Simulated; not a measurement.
## Mg_Zn (0) in a 54-atom cell of ZnS (F-43m)

Wanted: the geometry of Mg_Zn at charge 0 in ZnS (F-43m), and the states that it brings. We take a cell of 54 host atoms with 1 Zn taken out and 1 Mg put in.

Method: plane-wave PAW DFT, r2SCAN; relaxation and single points of a defect supercell.

### Step 1. Set-up

The cell holds 54 atoms: 26 Zn, 27 S and 1 Mg. Cell: a = 11.435 Å, b = 11.435 Å, c = 11.435 Å, α = 60.0°, β = 60.0°, γ = 60.0°. It derives from ZnS (space group F-43m). Nearest the centre at fractional (0.667, 0.333, 0.667): Mg47 at 0.00 Å, S22 at 2.33 Å, S40 at 2.33 Å, S24 at 2.33 Å, S28 at 2.33 Å, Zn43 at 3.81 Å, Zn35 at 3.81 Å, Zn11 at 3.81 Å.

Screening for the image-charge correction: ε∞ = 6.09, ε0 = 9.21, computed on the host (DFPT, PBEsol, on the r2SCAN cell), and a cell off the functional's own equilibrium shifts the ionic part.

The cell's shortest repeat is 11.4 Å.

### Step 2. Geometry, r2SCAN

Each atom starts 0.05 Å or so off its site in a random direction: a symmetric start keeps its symmetry, and would miss off-centre moves and Jahn–Teller distortions. Forces are taken at one point at (¼, ¼, ¼).

q0.relax/input.yaml reads:

```yaml
crystal:
  lattice:
    - [0.0, 8.08548368, 8.08548368]
    - [8.08548368, 0.0, 8.08548368]
    - [8.08548368, 8.08548368, 0.0]
  atoms:
    - { symbol: Zn, position: [0.0, 0.0, 0.0] }
    - { symbol: S, position: [0.25, 0.25, 0.25] }
    - { symbol: Zn, position: [0.0, 0.0, 0.33333333] }
    - { symbol: S, position: [0.25, 0.25, 0.58333333] }
    - { symbol: Zn, position: [0.0, 0.0, 0.66666667] }
    - { symbol: S, position: [0.25, 0.25, 0.91666667] }
    - { symbol: Zn, position: [0.0, 0.33333333, 0.0] }
    - { symbol: S, position: [0.25, 0.58333333, 0.25] }
    - { symbol: Zn, position: [0.0, 0.33333333, 0.33333333] }
    - { symbol: S, position: [0.25, 0.58333333, 0.58333333] }
    - { symbol: Zn, position: [0.0, 0.33333333, 0.66666667] }
    - { symbol: S, position: [0.25, 0.58333333, 0.91666667] }
    - { symbol: Zn, position: [0.0, 0.66666667, 0.0] }
    - { symbol: S, position: [0.25, 0.91666667, 0.25] }
    - { symbol: Zn, position: [0.0, 0.66666667, 0.33333333] }
    - { symbol: S, position: [0.25, 0.91666667, 0.58333333] }
    - { symbol: Zn, position: [0.0, 0.66666667, 0.66666667] }
    - { symbol: S, position: [0.25, 0.91666667, 0.91666667] }
    - { symbol: Zn, position: [0.33333333, 0.0, 0.0] }
    - { symbol: S, position: [0.58333333, 0.25, 0.25] }
    - { symbol: Zn, position: [0.33333333, 0.0, 0.33333333] }
    - { symbol: S, position: [0.58333333, 0.25, 0.58333333] }
    - { symbol: Zn, position: [0.33333333, 0.0, 0.66666667] }
    - { symbol: S, position: [0.58333333, 0.25, 0.91666667] }
    - { symbol: Zn, position: [0.33333333, 0.33333333, 0.0] }
    - { symbol: S, position: [0.58333333, 0.58333333, 0.25] }
    - { symbol: Zn, position: [0.33333333, 0.33333333, 0.33333333] }
    - { symbol: S, position: [0.58333333, 0.58333333, 0.58333333] }
    - { symbol: Zn, position: [0.33333333, 0.33333333, 0.66666667] }
    - { symbol: S, position: [0.58333333, 0.58333333, 0.91666667] }
    - { symbol: Zn, position: [0.33333333, 0.66666667, 0.0] }
    - { symbol: S, position: [0.58333333, 0.91666667, 0.25] }
    - { symbol: Zn, position: [0.33333333, 0.66666667, 0.33333333] }
    - { symbol: S, position: [0.58333333, 0.91666667, 0.58333333] }
    - { symbol: Zn, position: [0.33333333, 0.66666667, 0.66666667] }
    - { symbol: S, position: [0.58333333, 0.91666667, 0.91666667] }
    - { symbol: Zn, position: [0.66666667, 0.0, 0.0] }
    - { symbol: S, position: [0.91666667, 0.25, 0.25] }
    - { symbol: Zn, position: [0.66666667, 0.0, 0.33333333] }
    - { symbol: S, position: [0.91666667, 0.25, 0.58333333] }
    - { symbol: Zn, position: [0.66666667, 0.0, 0.66666667] }
    - { symbol: S, position: [0.91666667, 0.25, 0.91666667] }
    - { symbol: Zn, position: [0.66666667, 0.33333333, 0.0] }
    - { symbol: S, position: [0.91666667, 0.58333333, 0.25] }
    - { symbol: Zn, position: [0.66666667, 0.33333333, 0.33333333] }
    - { symbol: S, position: [0.91666667, 0.58333333, 0.58333333] }
    - { symbol: Mg, position: [0.66666667, 0.33333333, 0.66666667] }
    - { symbol: S, position: [0.91666667, 0.58333333, 0.91666667] }
    - { symbol: Zn, position: [0.66666667, 0.66666667, 0.0] }
    - { symbol: S, position: [0.91666667, 0.91666667, 0.25] }
    - { symbol: Zn, position: [0.66666667, 0.66666667, 0.33333333] }
    - { symbol: S, position: [0.91666667, 0.91666667, 0.58333333] }
    - { symbol: Zn, position: [0.66666667, 0.66666667, 0.66666667] }
    - { symbol: S, position: [0.91666667, 0.91666667, 0.91666667] }
  host:
    repeats: [3, 3, 3]
    atoms:
      - { symbol: Zn, position: [0.0, 0.0, 0.0] }
      - { symbol: S, position: [0.75, 0.75, 0.75] }
basis:
  ecutwfc: 500
  xc_grid: 2
hamiltonian:
  xc: r2scan
  pseudopotentials: { kind: paw, paw: { folder: soft_1 } }
kpoints:
  mp_grid: { grid: [1, 1, 1], shift: [0.25, 0.25, 0.25] }
scf:
  occupations: { method: fixed }
  max_iter: 80
output:
  forces: true
  charged_corrections:
    epsilon: 6.09
    static_epsilon: 9.21
    defect_position: [0.666667, 0.333333, 0.666667]
relax:
  f_tol: 0.02
  max_steps: 80
  random_displacement: { amplitude: 0.05, seed: 6233 }
checkpoint:
  write: "../q0.relax.run"
  compress: false
  write_wavefunctions: true
  write_every: 100000
```

Run with:

```sh
dft run input.yaml --threads 4 --pin off --max-ram 15073MiB --backend cpu --events-out ev --progress --plain --runs-dir out
```

Numbers of over 12 decimals in the logs are rounded to 6 here.

Log:

```text
[... repeated set-up lines and file paths are left out, and long positions are rounded to six places ...]
Engine: dft, aarch64-unknown-linux-gnu
Pseudopotentials: kind: paw
Pseudopotential: Zn, paw, valence charge 12, recommended cutoff 500 eV (meta_gga), soft_1/Zn.paw
Pseudopotential: S, paw, valence charge 6, recommended cutoff 500 eV (meta_gga), soft_1/S.paw
Pseudopotential: Mg, paw, valence charge 10, recommended cutoff 500 eV (meta_gga), soft_1/Mg.paw
Functional definition: r2SCAN
  parameter k0 = 0.174
  parameter k1 = 0.065
  parameter a1 = 4.9479
  exchange = r2scan_x(k0 = k0, k1 = k1, a1 = a1)
  correlation = r2scan_c
Crystal: 54 atoms, lattice volume = 1057.178 Å³
Basis set: ecut = 500 eV, 26813 PW (Γ), exchange–correlation on 180×180×180 points (8 copies of the dense FFT grid, shifted against one another)
Bands: 296, of which v1, the nominal top of the filled ones, is band 242 counted from 1 (241 counted from 0)
Symmetry: 1 space group operations
k-points: 1
Non-local potential: Zn, projectors of the file, l = 0: 2, l = 1: 2, l = 2: 3, l = 3: 1
Non-local potential: S, projectors of the file, l = 0: 2, l = 1: 2, l = 2: 1
Non-local potential: Mg, projectors of the file, l = 0: 3, l = 1: 2, l = 2: 1
PAW form: soft (Blöchl's): semilocal exchange-correlation on the pseudo side does not see the compensation charge
PAW frozen core: Zn, regenerated for the run's functional (the file was generated under x = pbe(κ = 0.804, μ = 0.219515), c = pbe(β = 0.066725))
PAW frozen core: S, regenerated for the run's functional (the file was generated under x = pbe(κ = 0.804, μ = 0.219515), c = pbe(β = 0.066725))
PAW frozen core: Mg, regenerated for the run's functional (the file was generated under x = pbe(κ = 0.804, μ = 0.219515), c = pbe(β = 0.066725))
PAW one-centre angular grid: Zn, 590 points (default); XC on 160 Gauss nodes
PAW one-centre angular grid: S, 302 points (default); XC on 160 Gauss nodes
PAW one-centre angular grid: Mg, 302 points (default); XC on 224 Gauss nodes
Initial density: superposition of atomic densities (chi_scale 0.1, normalization cell, long waves kept (reshape's long-wave potential 0.05 eV rms))
Initial wavefunctions: pseudopotential atomic-orbital guess
Functional: x = r2scan, c = r2scan; τ floored in thin density (d = 2e-4 eV/Å³)
SCF iter   1: F=—  HF=-112903.459461 eV  |F-HF|=—  |Δ(HF+E_count)|=         —  Δρ=5.35e-2  dr2=1.73e1  dr2_τ=4.48e-1  ethr=3.10e-3  ⟨swp⟩=5.0  Hψ=1080  notcnv=0  defer=48
preconditioner: auto → Resta (q_TF=auto, 2.395 Å⁻¹)  ε∞=5.4  [insulator: Δε(μ)=3.294 eV  Ē_g=11.928 eV  n_scr=258 (ndim 8)  ℏωp=24.9 eV  f_vac=0.000  ε∞_Penn≈5.4]
SCF iter   2: F=—  HF=-112901.719804 eV  |F-HF|=—  |Δ(HF+E_count)|=    1.74e0  Δρ=1.91e-2  dr2=3.36e0  dr2_τ=4.42e-2  ethr=3.10e-3  ⟨swp⟩=2.0  Hψ=538  notcnv=0  defer=51
SCF iter   3: F=—  HF=-112901.917576 eV  |F-HF|=—  |Δ(HF+E_count)|=   1.98e-1  Δρ=1.33e-2  dr2=1.24e0  dr2_τ=1.42e-2  ethr=6.94e-4  ⟨swp⟩=2.0  Hψ=489  notcnv=0  defer=52
SCF iter   4: F=—  HF=-112901.821866 eV  |F-HF|=—  |Δ(HF+E_count)|=   9.57e-2  Δρ=3.70e-3  dr2=9.64e-2  dr2_τ=1.18e-3  ethr=2.56e-4  ⟨swp⟩=2.0  Hψ=538  notcnv=0  defer=52
SCF iter   5: F=—  HF=-112901.843480 eV  |F-HF|=—  |Δ(HF+E_count)|=   2.16e-2  Δρ=7.46e-4  dr2=4.27e-3  dr2_τ=3.27e-4  ethr=1.99e-5  ⟨swp⟩=3.0  Hψ=460  notcnv=0  defer=52
SCF iter   6: F=—  HF=-112901.845257 eV  |F-HF|=—  |Δ(HF+E_count)|=   1.78e-3  Δρ=4.28e-4  dr2=1.22e-3  dr2_τ=1.59e-5  ethr=8.83e-7  ⟨swp⟩=2.0  Hψ=540  notcnv=0  defer=52
SCF iter   7: F=—  HF=-112901.845467 eV  |F-HF|=—  |Δ(HF+E_count)|=   2.10e-4  Δρ=2.56e-4  dr2=4.56e-4  dr2_τ=5.01e-6  ethr=2.52e-7  ⟨swp⟩=2.0  Hψ=457  notcnv=0  defer=52
SCF iter   8: F=—  HF=-112901.845402 eV  |F-HF|=—  |Δ(HF+E_count)|=   6.46e-5  Δρ=6.64e-5  dr2=2.08e-5  dr2_τ=4.99e-7  ethr=9.43e-8  ⟨swp⟩=2.0  Hψ=457  notcnv=0  defer=52
SCF iter   9: F=-112901.845424 eV  HF=-112901.845424 eV  |F-HF|=3.24e-7  |Δ(HF+E_count)|=   2.16e-5  Δρ=2.01e-5  dr2=2.03e-6  dr2_τ=4.60e-8  ethr=2.07e-9  ⟨swp⟩=5.0  Hψ=1106  notcnv=0
SCF 1 converged in 9 iterations: F = -112901.845424 eV  dr2 = 2.03e-6
  greatest PAW one-centre occupation: 1.000 electrons in one spin orbital (limit 2), on the Mg atom at site 46 (counted from 0), in its partial waves of l = 0
relax step   1: F+E_penalty+E_count = -112901.84542394 eV  Δ(F+E_penalty+E_count) = +0.000e0 eV  max|allowed force component| = 1.043e0 eV/Å  Δτ_max = 0.0000 Å  (9 SCF iters, dr2 threshold 1.00e-5 eV, accepted)
[... the SCF cycles and remarks between the steps are left out from here to the last step ...]
relax step   2: F+E_penalty+E_count = -112902.35961665 eV  Δ(F+E_penalty+E_count) = -5.142e-1 eV  max|allowed force component| = 4.474e-1 eV/Å  Δτ_max = 0.0763 Å  (6 SCF iters, dr2 threshold 6.80e-5 eV, accepted)
relax step   3: F+E_penalty+E_count = -112902.54301601 eV  Δ(F+E_penalty+E_count) = -1.834e-1 eV  max|allowed force component| = 2.679e-2 eV/Å  Δτ_max = 0.0596 Å  (6 SCF iters, dr2 threshold 1.25e-5 eV, accepted)
relax step   4: F+E_penalty+E_count = -112902.53875590 eV  Δ(F+E_penalty+E_count) = +4.260e-3 eV  max|allowed force component| = 6.089e-2 eV/Å  Δτ_max = 0.0205 Å  (7 SCF iters, rejected (line search))
SCF iter   1: F=—  HF=-112902.535352 eV  |F-HF|=—  |Δ(HF+E_count)|=         —  Δρ=6.83e-4  dr2=2.88e-3  dr2_τ=9.92e-3  ethr=5.24e-6  ⟨swp⟩=6.0  Hψ=753  notcnv=0  defer=52
SCF iter   2: F=—  HF=-112902.543266 eV  |F-HF|=—  |Δ(HF+E_count)|=   7.91e-3  Δρ=3.44e-4  dr2=5.69e-4  dr2_τ=2.40e-5  ethr=5.95e-7  ⟨swp⟩=3.0  Hψ=569  notcnv=0  defer=52
SCF iter   3: F=—  HF=-112902.543375 eV  |F-HF|=—  |Δ(HF+E_count)|=   1.09e-4  Δρ=8.97e-5  dr2=5.07e-5  dr2_τ=2.54e-6  ethr=1.18e-7  ⟨swp⟩=2.0  Hψ=475  notcnv=0  defer=50
SCF iter   4: F=—  HF=-112902.544044 eV  |F-HF|=—  |Δ(HF+E_count)|=   6.70e-4  Δρ=2.76e-5  dr2=5.97e-6  dr2_τ=7.84e-8  ethr=1.05e-8  ⟨swp⟩=2.0  Hψ=490  notcnv=0  defer=48
SCF iter   5: F=—  HF=-112902.544045 eV  |F-HF|=—  |Δ(HF+E_count)|=   5.27e-7  Δρ=1.62e-5  dr2=2.02e-6  dr2_τ=3.02e-8  ethr=1.23e-9  ⟨swp⟩=2.0  Hψ=459  notcnv=0  defer=48
SCF iter   6: F=—  HF=-112902.544045 eV  |F-HF|=—  |Δ(HF+E_count)|=   1.82e-8  Δρ=5.26e-6  dr2=2.78e-7  dr2_τ=2.60e-9  ethr=4.18e-10  ⟨swp⟩=2.0  Hψ=461  notcnv=0  defer=48
SCF iter   7: F=-112902.544045 eV  HF=-112902.544045 eV  |F-HF|=8.91e-9  |Δ(HF+E_count)|=   3.13e-8  Δρ=1.31e-6  dr2=1.84e-8  dr2_τ=2.13e-10  ethr=2.07e-11  ⟨swp⟩=5.0  Hψ=1147  notcnv=0
SCF 5 converged in 7 iterations: F = -112902.544045 eV  dr2 = 1.84e-8
relax step   5: F+E_penalty+E_count = -112902.54404499 eV  Δ(F+E_penalty+E_count) = -1.029e-3 eV  max|allowed force component| = 6.871e-3 eV/Å  Δτ_max = 0.0066 Å  (7 SCF iters, accepted)
NSCF: frozen V_eff on 1 k-points
the band table was solved once a step of the walk had ended and its energy, with any forces and stress, was formed, with the checks that follow a solve (1305 applications of the Hamiltonian). They found nothing against the state; [...]
iter 1 solved again at ethr=3.81e-12 eV; its pass at ethr=3.10e-3 eV (dr2=1.84e-8 eV) is discarded
SCF iter   1: F=—  HF=-112902.544045 eV  |F-HF|=—  |Δ(HF+E_count)|=         —  Δρ=1.31e-6  dr2=1.84e-8  dr2_τ=2.12e-10  ethr=3.81e-12  ⟨swp⟩=2.0  Hψ=1063  notcnv=0
SCF iter   2: F=-112902.544045 eV  HF=-112902.544045 eV  |F-HF|=6.40e-10  |Δ(HF+E_count)|=   1.53e-9  Δρ=6.78e-7  dr2=7.35e-9  dr2_τ=7.32e-11  ethr=3.81e-12  ⟨swp⟩=3.0  Hψ=753  notcnv=0
SCF 6 converged in 2 iterations: F = -112902.544045 eV  dr2 = 7.35e-9
NSCF: frozen V_eff on 1 k-points
the band table was solved once a step of the walk had ended and its energy, with any forces and stress, was formed, with the checks that follow a solve (907 applications of the Hamiltonian). They found nothing against the state; [...]
SCF converged after 2 iterations
Free energy (F): -112902.544045 eV
Harris-Foulkes:  -112902.544045 eV  (|F-HF|=6.40e-10)
Internal energy: -112902.544045 eV  (E = F + TS)
E sigma→0 (E₀):  -112902.544045 eV
Fermi energy:    5.522346 eV
--- Per-component energies (eV) ---
  E_band       = -399.890729
  E_kinetic    = 6738.629145
  E_local      = -61005.971963  (includes V_loc(G=0)·N_el)
  E_nonlocal   = 22611.808099
  E_hartree    = 23267.425886
  E_xc         = -4116.332594
  E_vxc        = -3783.492435  (∫ρ·V_xc dr)
  E_paw        = -66791.371885  (= ΣΔE_a)
  E_vpaw       = -11679.443944  (= ΣTr[D̂ρ^β])
  E_aug_tail   = 0.001761  (compensation charges beyond the density's cutoff)
  E_vtau       = 183.725153  (kinetic-family band-sum trace: ∫τ·v_τ [+ j·A + Jᵃ·Aᵃ] dr)
  E_ewald      = -33598.994546
  E_core_change = -7.737948  (= ΣΔE_core)
  E_smearing   = -0.000000  (= −TS)
  E_closure    = 0.000000  (closes the sum)
  Σ components = -112902.544045   (vs F -112902.544045, Δ=0.00e0)
--- Forces (eV/Å), atoms counted from 1 ---
  atom   1  Zn    -0.00083010    -0.00222479    -0.00046231
  atom   2  S     -0.00180353    -0.00105678    -0.00429080
  [... 8 atoms left out ...]
  atom  11  Zn     0.00251545     0.00202989    -0.00279252
  [... 10 atoms left out ...]
  atom  22  S      0.00111180     0.00025656    -0.00051441
  [... 1 atom left out ...]
  atom  24  S     -0.00095816     0.00046625    -0.00032228
  atom  25  Zn    -0.00417450     0.00207728    -0.00181364
  [... 2 atoms left out ...]
  atom  28  S     -0.00084218     0.00252656    -0.00348613
  [... 6 atoms left out ...]
  atom  35  Zn     0.00114866    -0.00044467    -0.00009540
  [... 4 atoms left out ...]
  atom  40  S     -0.00404551    -0.00253262    -0.00103000
  [... 2 atoms left out ...]
  atom  43  Zn     0.00286003    -0.00198277    -0.00030821
  [... 3 atoms left out ...]
  atom  47  Mg     0.00134380    -0.00005871     0.00141327
  [... 5 atoms left out ...]
  atom  53  Zn     0.00054090     0.00326409     0.00137413
  [... 1 atom left out ...]
  max |Σ_I F_I| component: 8.24e-4 eV/Å
--- Band table (eV) ---
  k-point 0: bands = ["-71.7162", "-36.8218", "-36.8194", "-36.8193", [... 288 left out ...] "12.8273", "12.8689", "12.8691", "12.9854"]
--- Relaxed structure (5 steps of the walk, 4 accepted, 0 SCFs on fresh bases) ---
  F+E_penalty+E_count = -112902.54404499 eV   max|allowed force component| = 6.871e-3 eV/Å
  atoms:
    - { symbol: Zn, position: [-0.000211, -0.000238, -3.6909188722891625e-5] }
    - { symbol: S, position: [0.250311, 0.249957, 0.250589] }
    [... 8 atoms left out ...]
    - { symbol: Zn, position: [0.001694, 0.333036, 0.666505] }
    [... 10 atoms left out ...]
    - { symbol: S, position: [0.581000, 0.247639, 0.581165] }
    [... 1 atom left out ...]
    - { symbol: S, position: [0.580530, 0.247177, 0.925279] }
    - { symbol: Zn, position: [0.331528, 0.333111, 0.001702] }
    [... 2 atoms left out ...]
    - { symbol: S, position: [0.580572, 0.591745, 0.580742] }
    [... 6 atoms left out ...]
    - { symbol: Zn, position: [0.331619, 0.668027, 0.666635] }
    [... 4 atoms left out ...]
    - { symbol: S, position: [0.925155, 0.247214, 0.580735] }
    [... 2 atoms left out ...]
    - { symbol: Zn, position: [0.666465, 0.332956, 0.001701] }
    [... 3 atoms left out ...]
    - { symbol: Mg, position: [0.667058, 0.333605, 0.667176] }
    [... 5 atoms left out ...]
    - { symbol: Zn, position: [0.666381, 0.668124, 0.666669] }
    [... 1 atom left out ...]
```

It took 2.8 min on 4 threads of Arm Neoverse V1, shared host; peak memory 2.9 GiB.

Relaxation path:

| step | energy less that of the first step (eV) | largest force component (eV/Å) |
| --- | --- | --- |
| 1 | 0.0000 | 1.0433 |
| 2 | -0.5142 | 0.4474 |
| 3 | -0.6976 | 0.0268 |
| 4 | -0.6933 | 0.0609 |
| 5 | -0.6986 | 0.0069 |

Relaxation step 4 was tried and not accepted.

The atoms that moved most (Å, from the sites as typed, ahead of the random displacement):

| atom | dx | dy | dz | length |
| --- | --- | --- | --- | --- |
| S40 | -0.045 | 0.046 | 0.047 | 0.079 |
| S28 | 0.046 | -0.045 | 0.046 | 0.079 |
| S24 | 0.046 | 0.046 | -0.045 | 0.079 |
| S22 | -0.038 | -0.038 | -0.037 | 0.065 |
| Zn9 | -0.016 | -0.004 | 0.010 | 0.019 |
| Zn5 | -0.017 | 0.009 | -0.002 | 0.019 |
| Zn25 | 0.011 | -0.002 | -0.016 | 0.019 |
| Zn37 | -0.003 | 0.010 | -0.016 | 0.019 |

The largest force component ends at 0.0069 eV/Å, within the tolerance of 0.02 eV/Å. The energy fell by 0.70 eV, counted from the randomly displaced start.

Neighbours of Mg47 at the end:

| atom | distance (Å) |
| --- | --- |
| S22 | 2.409 |
| S40 | 2.410 |
| S24 | 2.410 |
| S28 | 2.410 |
| Zn43 | 3.818 |
| Zn53 | 3.818 |
| Zn11 | 3.819 |
| Zn9 | 3.829 |
| Zn51 | 3.829 |
| Zn5 | 3.830 |
| Zn37 | 3.830 |
| Zn35 | 3.830 |
| Zn25 | 3.831 |
| Zn29 | 3.836 |
| Zn41 | 3.836 |
| Zn45 | 3.837 |

(Part 1 of 2 ends here.)

[Logs are printed without paths, hosts, clocks, repeated set-up lines and the standing remarks that a program may print on its own settings, such as how far it seeks lower states.]

[Hosts, paths, dates, database ids (printed as entryN), source tags and the programs' standing remarks are cut or masked in the printed files.]

[A defect's name tells the site on which it was built; relaxed atoms can leave that site.]

[For some hosts the program warned that the k-mesh of the response run may be too coarse for force constants and the static dielectric constant; such warnings are not shown here.]
